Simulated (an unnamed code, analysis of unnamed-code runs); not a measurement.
# Hyperfine coupling of Mn2+ on a Ca site in CaF2 (HSE06 on PBE structures), part 2 of 2

How near does this set-up come to the measured hyperfine coupling? Subject: Mn2+ on a Ca site in CaF2. Set-up: HSE06 on PBE structures, 24-site cell, PBE lattice, 420 eV, k: 2x2x2 shifted 0.5 0.5 0.5 then the zone centre alone. The model is a cell of 24 host atoms with 1 Ca taken out and 1 Mn put in. The isotropic coupling follows from the spin density at the nucleus, the nuclear g-factor and the total spin. Exact exchange opens the gap, stiffens bonds and lessens the self-interaction error, at many times the cost.

unnamed code; HSE06 on PBE structures, 24-site cell, PBE lattice, 420 eV, k: 2x2x2 shifted 0.5 0.5 0.5 then the zone centre alone.

So far: The structure; Relaxation, charge 0.

**2. Relaxation, charge 0 (continued)**

Level of this step: plane-wave PAW DFT, PBE; relaxation of all atoms of a defect supercell (unnamed code).

Relaxation path:

| step | energy less that of the first step (eV) | largest force component (eV/Å) |
| --- | --- | --- |
| 1 | 0.0000 | 0.2257 |
| 2 | -0.0830 | 0.0333 |
| 3 | -0.0852 | 0.0109 |

The atoms that moved most (Å):

| atom | dx | dy | dz | length |
| --- | --- | --- | --- | --- |
| F3 | 0.031 | 0.031 | 0.031 | 0.053 |
| F23 | -0.031 | -0.031 | -0.031 | 0.053 |
| F17 | 0.031 | -0.031 | 0.031 | 0.053 |
| F11 | -0.031 | 0.031 | 0.031 | 0.053 |
| F20 | 0.031 | 0.031 | -0.031 | 0.053 |
| F15 | 0.031 | -0.031 | -0.031 | 0.053 |
| F9 | -0.031 | 0.031 | -0.031 | 0.053 |
| F6 | -0.031 | -0.031 | 0.031 | 0.053 |

Neighbours of Mn22 at the end:

| atom | distance (Å) |
| --- | --- |
| F3 | 2.333 |
| F23 | 2.333 |
| F11 | 2.333 |
| F20 | 2.333 |
| F17 | 2.333 |
| F9 | 2.333 |
| F6 | 2.333 |
| F15 | 2.333 |

Numbers from this step:

| Quantity | Value |
| --- | --- |
| free energy | -29595.3515 eV |
| total moment | 5 μB |
| integral of the absolute spin density | 5.020 μB |
| spin contamination | 0.004104 |

The relaxation ends 3.6 meV an atom lower, with a largest force component of 0.011 eV/Å.

**3. Contact spin densities**

The relaxed structure is kept, and the final numbers are taken at the final level and k-points.

This step: plane-wave PAW DFT, HSE06; single point of a defect supercell on the structure relaxed with PBE.

point/input.yaml reads:

```yaml
crystal:
  lattice:
    - [0.0, 5.51043522, 5.51043522]
    - [5.51043522, 0.0, 5.51043522]
    - [5.51043522, 5.51043522, 0.0]
  atoms:
    - { symbol: Ca, position: [0.0, 0.0, 0.0] }
    - { symbol: F, position: [0.125696726, 0.125696726, 0.125696726] }
    - { symbol: F, position: [0.377783348, 0.377783348, 0.377783348] }
    - { symbol: Ca, position: [0.0, 0.0, 0.5] }
    - { symbol: F, position: [0.125697183, 0.125697183, 0.622908412] }
    - { symbol: F, position: [0.377782986, 0.377782986, 0.866652047] }
    - { symbol: Ca, position: [0.0, 0.5, 0.0] }
    - { symbol: F, position: [0.125697183, 0.622908412, 0.125697183] }
    - { symbol: F, position: [0.377782986, 0.866652047, 0.377782986] }
    - { symbol: Ca, position: [0.0, 0.5, 0.5] }
    - { symbol: F, position: [0.133347953, 0.622217014, 0.622217014] }
    - { symbol: F, position: [0.377091588, 0.874302817, 0.874302817] }
    - { symbol: Ca, position: [0.5, 0.0, 0.0] }
    - { symbol: F, position: [0.622908412, 0.125697183, 0.125697183] }
    - { symbol: F, position: [0.866652047, 0.377782986, 0.377782986] }
    - { symbol: Ca, position: [0.5, 0.0, 0.5] }
    - { symbol: F, position: [0.622217014, 0.133347953, 0.622217014] }
    - { symbol: F, position: [0.874302817, 0.377091588, 0.874302817] }
    - { symbol: Ca, position: [0.5, 0.5, 0.0] }
    - { symbol: F, position: [0.622217014, 0.622217014, 0.133347953] }
    - { symbol: F, position: [0.874302817, 0.874302817, 0.377091588] }
    - { symbol: Mn, position: [0.5, 0.5, 0.5], spin: 5.0 }
    - { symbol: F, position: [0.622216652, 0.622216652, 0.622216652] }
    - { symbol: F, position: [0.874303274, 0.874303274, 0.874303274] }
basis:
  ecutwfc: 420
  xc_grid: 2
hamiltonian:
  xc: hse06
kpoints:
  mp_grid: { grid: [1, 1, 1] }
magnetization:
  spin_polarized: true
  initial_magnetization: 5
  spin_locking: { lock_magnetization: hard }
scf:
  occupations: { method: fermi_dirac, width: 0.01 }
  max_iter: 120
output:
  forces: true
  efg: {}
  eigenvalues: true
checkpoint:
  read: "../relax.run"
```

Run with:

```sh
> dft run input.yaml --threads 2 --pin off --max-ram 3768MiB --backend cpu --events-out ev --progress --plain --runs-dir out
```

Numbers of over 12 decimals in the logs are rounded to 6 here.

Output:

```text
[...]
Warning: the atoms were moved onto the symmetric positions of the space group found under crystal.symmetry.tolerance 1.0e-5 (fractional; [...]
Warning: checkpoint.read: hamiltonian.xc differs: saved pbe, current hse06; the SCF iterates under this deck's functional from the saved state
exact exchange: scf.exx.singularity resolves to wigner_seitz, which cuts the screened interaction at the faces of the exchange supercell's Wigner-Seitz cell, so that each pair interacts once, at the shortest of its separations (the periodic images that this [...]
[...]
Crystal: 24 atoms, lattice volume = 334.648 Å³
Basis set: ecut = 420 eV, 6567 PW (Γ), exchange–correlation on 108×108×108 points (8 copies of the dense FFT grid, shifted against one another)
Bands: 125, of which v1, the nominal top of the filled ones, is band 99 counted from 1 (98 counted from 0)
Symmetry: 48 space group operations
[...]
k-points: 1
[...]
atom  11  F  V_zz =    +1.910451   η = 0.0000   by run symmetry: allowed
[...]
atom  15  F  V_zz =    +1.910451   η = 0.0000   by run symmetry: allowed
[...]
atom  17  F  V_zz =    +1.910451   η = 0.0000   by run symmetry: allowed
[...]
atom  19  Ca V_zz =    +0.323986   η = 0.0557   by run symmetry: allowed
[...]
atom  20  F  V_zz =    +1.910451   η = 0.0000   by run symmetry: allowed
[...]
atom  22  Mn V_zz =    +0.000000   η = 0.0000   by run symmetry: forbidden
[...]
atom  23  F  V_zz =    +1.910451   η = 0.0000   by run symmetry: allowed
[...]
--- Band table (eV) ---
[...]
[key lines of the parts left out:]
Magnetization: 5.0000 μB (101.0000 up, 96.0000 down)
Free energy (F): -29599.268070 eV
Fermi energy:    6.583048 (↑ 6.583048, ↓ 5.951008) eV
```

Run time: 1.8 min. Hardware: 2 threads of Arm Neoverse N1, shared host; peak memory 0.91 GiB.

Numbers from this step:

* free energy: -29599.2681 eV
* total moment: 5 μB
* integral of the absolute spin density: 5.026 μB
* spin contamination: 0.002781

The largest moments in the atoms' spheres: Mn22 4.50, F20 0.02, F3 0.02, F15 0.02, F17 0.02, F6 0.02 μB.

Contact couplings A = (2/3) μ0 ge μB gN μN ρs / (2S h), for each element's most abundant magnetic isotope:

| atom | isotope | distance from the centre (Å) | contact spin density (e/Å³) | A (MHz) |
| --- | --- | --- | --- | --- |
| Mn22 | 55Mn | 0.00 | -7.06 | -231.3 |
| F3 | 19F | 2.33 | 0.233 | 29.0 |
| F6 | 19F | 2.33 | 0.233 | 29.0 |
| F9 | 19F | 2.33 | 0.233 | 29.0 |
| F11 | 19F | 2.33 | 0.233 | 29.0 |
| F15 | 19F | 2.33 | 0.233 | 29.0 |
| F17 | 19F | 2.33 | 0.233 | 29.0 |
| F20 | 19F | 2.33 | 0.233 | 29.0 |
| F23 | 19F | 2.33 | 0.233 | 29.0 |
| F2 | 19F | 4.57 | -0.00213 | -0.3 |

**4. Results**

| Item | Value |
| --- | --- |
| 55Mn, isotropic | -231.3 MHz |
| integral of the absolute spin density | 5.03 μB |
| time of the whole chain | 2.6 min on 2 threads |

55Mn, isotropic: computed -231.3 MHz, measured -293.2 MHz; 61.9 MHz (21 %) smaller in size than the measurement. Only the isotropic (Fermi contact) part is computed, with core polarisation; no vibrational averaging. Limits: the zone centre alone is a coarse sampling for this cell; the structure comes from another functional than the final numbers; the periodic copies of the defect are only 7.8 Å apart.

[Logs are printed without paths, hosts, clocks, repeated set-up lines and the standing remarks that a program may print on its own settings, such as how far it seeks lower states.]

[Hosts, paths, dates, database ids (printed as entryN), source tags and the programs' standing remarks are cut or masked in the printed files.]

[For some hosts the program warned that the k-mesh of the response run may be too coarse for force constants and the static dielectric constant; such warnings are not shown here.]
